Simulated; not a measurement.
# LaBr3 (P6_3/m): the host for defect calculations, part 3 of 3

Before any defect goes in: LaBr3 (P6_3/m) at rest, and how it screens a charge.

Plane-wave PAW DFPT, PBEsol; dielectric tensors, Born charges and zone-centre modes of the host (the session's first sound run).

So far. Step 2 (Dielectric tensors of the host): The principal values of the electronic dielectric tensor are 4.49, 4.49 and 4.95. The principal values of the static dielectric tensor are 8.78, 8.78 and 11.40.

## Step 5: Host on a dense mesh

This step: plane-wave PAW DFT, PBEsol; single point of the defect-free host, a test of the k-point sampling.

System of this step: LaBr3 (P6_3/m). The structure is hexagonal, space group P6_3/m (No. 176). Conventional cell: a = 7.941 Å, b = 7.941 Å, c = 4.439 Å, α = 90.00°, β = 90.00°, γ = 120.00°. Nearest to La lie 9 Br at 3.06 to 3.14 Å. Br has 3 La at 3.06 to 3.14 Å nearest. Farther neighbours and most contacts between anions are not listed.

Contents of dense/input.yaml:

```yaml
crystal:
  lattice:
    - [7.9409962808, 2.85e-08, 0.0]
    - [-3.9704981651, 6.8771044963, 0.0]
    - [0.0, 0.0, 4.4392307723]
  atoms:
    - { symbol: La, position: [0.6666666667, 0.3333333333, 0.75] }
    - { symbol: La, position: [0.3333333333, 0.6666666667, 0.25] }
    - { symbol: Br, position: [0.6138261095, 0.7000071168, 0.75] }
    - { symbol: Br, position: [0.9138189927, 0.6138261095, 0.25] }
    - { symbol: Br, position: [0.3861738905, 0.2999928832, 0.25] }
    - { symbol: Br, position: [0.0861810073, 0.3861738905, 0.75] }
    - { symbol: Br, position: [0.2999928832, 0.9138189927, 0.75] }
    - { symbol: Br, position: [0.7000071168, 0.0861810073, 0.25] }
basis:
  ecutwfc: 420
  xc_grid: 2
hamiltonian:
  xc: pbesol
kpoints:
  mp_grid: { grid: [4, 4, 6] }
scf:
  occupations: { method: fermi_dirac, width: 0.01 }
  max_iter: 100
  lower_state_search: "off"
checkpoint:
  write: "../dense.run"
  compress: false
  write_wavefunctions: false
  write_every: 100000
```

Launch:

```console
$ dft run input.yaml --threads 8 --pin off --max-ram 17899MiB --backend cpu --events-out ev --progress --plain --runs-dir out
```

Numbers of over 12 decimals in the logs are rounded to 6 here.

Log:

```text
[...]
Crystal: 8 atoms, lattice volume = 242.431 Å³
Basis set: ecut = 420 eV, 4737 PW (Γ), exchange–correlation on 108×108×60 points (8 copies of the dense FFT grid, shifted against one another)
Bands: 40, of which v1, the nominal top of the filled ones, is band 32 counted from 1 (31 counted from 0)
Symmetry: 12 space group operations
[...]
k-points: 16 of 96
[...]
SCF iter   1: F=—  HF=-28757.659166 eV  |F-HF|=—  |Δ(HF+E_count)|=         —  Δρ=3.50e-3  dr2=3.15e-2  ethr=1.77e-3  ⟨swp⟩=7.5  Hψ=2961  notcnv=0
[...]
SCF iter   6: F=-28757.665632 eV  HF=-28757.665632 eV  |F-HF|=5.55e-8  |Δ(HF+E_count)|=   1.02e-6  Δρ=3.01e-6  dr2=3.84e-8  ethr=1.56e-10  ⟨swp⟩=3.2  Hψ=1699  notcnv=0
SCF 1 converged in 6 iterations: F = -28757.665632 eV  dr2 = 3.84e-8
[...]
SCF converged after 6 iterations
Free energy (F): -28757.665632 eV
[...]
Internal energy: -28757.665632 eV  (E = F + TS)
E sigma→0 (E₀):  -28757.665632 eV
Fermi energy:    6.318789 eV
[...]
```

Elapsed: 1.3 s, on 8 threads of Arm Neoverse V1, shared host; peak memory 0.86 GiB; 8.3 s of CPU time.

## Step 6: Defect free supercell at the zone centre

The supercell is run at the zone centre, to see how far that sampling misses the dense mesh.

System of this step: LaBr3 (P6_3/m). It takes space group P6_3/m (No. 176, hexagonal). Conventional cell: a = 7.941 Å, b = 7.941 Å, c = 4.439 Å, α = 90.00°, β = 90.00°, γ = 120.00°. Nearest to La lie 9 Br at 3.06 to 3.14 Å. Nearest to Br lie 3 La at 3.06 to 3.14 Å. Nearest to Br lie 3 La at 3.06 to 3.14 Å. Farther neighbours and most contacts between anions are not listed.

Contents of pristine.sampling_gamma/input.yaml:

```yaml
crystal:
  lattice:
    - [-3.9704981651, 6.8771044963, 4.4392307723]
    - [7.9409962808, 2.85e-08, 4.4392307723]
    - [7.9409962315, 13.7542090495, 0.0]
  atoms:
    - { symbol: La, position: [0.2083333333, 0.5416666667, 0.0625] }
    - { symbol: La, position: [0.7083333333, 0.0416666667, 0.3125] }
    - { symbol: La, position: [0.2916666667, 0.9583333333, 0.1875] }
    - { symbol: La, position: [0.7916666667, 0.4583333333, 0.4375] }
    - { symbol: Br, position: [0.4180905037, 0.3319094963, 0.1409583066] }
    - { symbol: Br, position: [0.9180905037, 0.8319094963, 0.3909583066] }
    - { symbol: Br, position: [0.4750035584, 0.7749964416, 0.0694112756] }
    - { symbol: Br, position: [0.9750035584, 0.2749964416, 0.3194112756] }
    - { symbol: Br, position: [0.0819094963, 0.1680905037, 0.1090416934] }
    - { symbol: Br, position: [0.5819094963, 0.6680905037, 0.3590416934] }
    - { symbol: Br, position: [0.0249964416, 0.7250035584, 0.1805887244] }
    - { symbol: Br, position: [0.5249964416, 0.2250035584, 0.4305887244] }
    - { symbol: Br, position: [0.1819130547, 0.5680869453, 0.365952969] }
    - { symbol: Br, position: [0.6819130547, 0.0680869453, 0.115952969] }
    - { symbol: Br, position: [0.3180869453, 0.9319130547, 0.384047031] }
    - { symbol: Br, position: [0.8180869453, 0.4319130547, 0.134047031] }
    - { symbol: La, position: [0.2083333333, 0.5416666667, 0.5625] }
    - { symbol: La, position: [0.7083333333, 0.0416666667, 0.8125] }
    - { symbol: La, position: [0.2916666667, 0.9583333333, 0.6875] }
    - { symbol: La, position: [0.7916666667, 0.4583333333, 0.9375] }
    - { symbol: Br, position: [0.4180905037, 0.3319094963, 0.6409583066] }
    - { symbol: Br, position: [0.9180905037, 0.8319094963, 0.8909583066] }
    - { symbol: Br, position: [0.4750035584, 0.7749964416, 0.5694112756] }
    - { symbol: Br, position: [0.9750035584, 0.2749964416, 0.8194112756] }
    - { symbol: Br, position: [0.0819094963, 0.1680905037, 0.6090416934] }
    - { symbol: Br, position: [0.5819094963, 0.6680905037, 0.8590416934] }
    - { symbol: Br, position: [0.0249964416, 0.7250035584, 0.6805887244] }
    - { symbol: Br, position: [0.5249964416, 0.2250035584, 0.9305887244] }
    - { symbol: Br, position: [0.1819130547, 0.5680869453, 0.865952969] }
    - { symbol: Br, position: [0.6819130547, 0.0680869453, 0.615952969] }
    - { symbol: Br, position: [0.3180869453, 0.9319130547, 0.884047031] }
    - { symbol: Br, position: [0.8180869453, 0.4319130547, 0.634047031] }
basis:
  ecutwfc: 420
  xc_grid: 2
hamiltonian:
  xc: pbesol
kpoints:
  mp_grid: { grid: [1, 1, 1] }
scf:
  occupations: { method: fermi_dirac, width: 0.01 }
  max_iter: 100
  lower_state_search: "off"
checkpoint:
  write: "../pristine.sampling_gamma.run"
  compress: false
  write_wavefunctions: false
  write_every: 100000
```

Log:

```text
[...]
Crystal: 32 atoms, lattice volume = 969.724 Å³
Basis set: ecut = 420 eV, 18925 PW (Γ), exchange–correlation on 128×128×216 points (8 copies of the dense FFT grid, shifted against one another)
Bands: 160, of which v1, the nominal top of the filled ones, is band 128 counted from 1 (127 counted from 0)
Symmetry: 8 space group operations
[...]
k-points: 1
[...]
SCF iter   1: F=—  HF=-115030.045194 eV  |F-HF|=—  |Δ(HF+E_count)|=         —  Δρ=3.38e-3  dr2=1.06e-1  ethr=1.77e-3  ⟨swp⟩=8.0  Hψ=728  notcnv=0
[...]
SCF iter   8: F=-115030.078351 eV  HF=-115030.078351 eV  |F-HF|=1.42e-8  |Δ(HF+E_count)|=   2.37e-7  Δρ=6.46e-7  dr2=5.91e-9  ethr=3.91e-11  ⟨swp⟩=3.0  Hψ=352  notcnv=0
SCF 1 converged in 8 iterations: F = -115030.078351 eV  dr2 = 5.91e-9
[...]
SCF converged after 8 iterations
Free energy (F): -115030.078351 eV
[...]
Internal energy: -115030.078351 eV  (E = F + TS)
E sigma→0 (E₀):  -115030.078351 eV
Fermi energy:    6.327813 eV
[...]
```

Elapsed: 2.2 s, on 8 threads; peak memory 0.94 GiB.

## Step 7: Defect free supercell at the quarter point

The supercell is run at one point off the zone centre, to see how far that sampling misses the dense mesh.

pristine.sampling_quarter/input.yaml, as its differences from pristine.sampling_gamma/input.yaml of step 6:

```diff
@@ -44,3 +44,3 @@
 kpoints:
-  mp_grid: { grid: [1, 1, 1] }
+  mp_grid: { grid: [1, 1, 1], shift: [0.25, 0.25, 0.25] }
 scf:
@@ -50,3 +50,3 @@
 checkpoint:
-  write: "../pristine.sampling_gamma.run"
+  write: "../pristine.sampling_quarter.run"
   compress: false
```

Log:

```text
[...]
Crystal: 32 atoms, lattice volume = 969.724 Å³
Basis set: ecut = 420 eV, 18925 PW (Γ), exchange–correlation on 128×128×216 points (8 copies of the dense FFT grid, shifted against one another)
Bands: 160, of which v1, the nominal top of the filled ones, is band 128 counted from 1 (127 counted from 0)
Symmetry: 8 space group operations
[...]
k-points: 1
[...]
SCF iter   1: F=—  HF=-115030.619523 eV  |F-HF|=—  |Δ(HF+E_count)|=         —  Δρ=3.55e-3  dr2=1.36e-1  ethr=1.77e-3  ⟨swp⟩=7.0  Hψ=763  notcnv=0
[...]
SCF iter   7: F=-115030.640978 eV  HF=-115030.640978 eV  |F-HF|=3.25e-8  |Δ(HF+E_count)|=   2.49e-7  Δρ=7.32e-7  dr2=1.44e-8  ethr=3.91e-11  ⟨swp⟩=3.0  Hψ=404  notcnv=0
SCF 1 converged in 7 iterations: F = -115030.640978 eV  dr2 = 1.44e-8
[...]
SCF converged after 7 iterations
Free energy (F): -115030.640978 eV
[...]
Internal energy: -115030.640978 eV  (E = F + TS)
E sigma→0 (E₀):  -115030.640978 eV
Fermi energy:    6.249419 eV
[...]
```

Elapsed: 2.5 s, on 8 threads; peak memory 1.3 GiB.

## Step 8: Results

| Property | Result |
| --- | --- |
| electronic dielectric constant | principal values (4.49, 4.49, 4.95) |
| static dielectric constant | principal values (8.78, 8.78, 11.40) |
| gap on the k-mesh of the response run (PBEsol) | 3.13 eV |
| supercell relaxed in its symmetry less the displaced and relaxed one | 0.000 eV |
| energy an atom at the zone centre alone less that on the dense mesh | 0.018 eV |
| energy an atom at one point at (¼, ¼, ¼) less that on the dense mesh | 0.001 eV |

In words: Step 3: First to last step the energy falls by 0.108 eV; the largest move, 0.08 Å, is that of La19 and 7 other atoms alike. Judged within 0.08 Å, the space group went from P6_3/m to P-3. Step 4: The energy fell by 0.379 eV from the randomly displaced start; against the sites as typed, La2 ends farthest off, by 0.08 Å, once the mean shift is taken out. The displaced cell ends within 0.01 eV of the symmetric one relaxed in its symmetry; both have left the space group of the host as typed, so the structure that they share lies below it at these k-points. The k-mesh can miss the band edges, so this gap is an upper bound at this level. All at zero temperature.

[Logs are printed without paths, hosts, clocks, repeated set-up lines and the standing remarks that a program may print on its own settings, such as how far it seeks lower states.]

[Hosts, paths, dates, database ids (printed as entryN), source tags and the programs' standing remarks are cut or masked in the printed files.]

[Runs of the host that timed out are not shown.]

[For some hosts the program warned that the k-mesh of the response run may be too coarse for force constants and the static dielectric constant; such warnings are not always shown.]
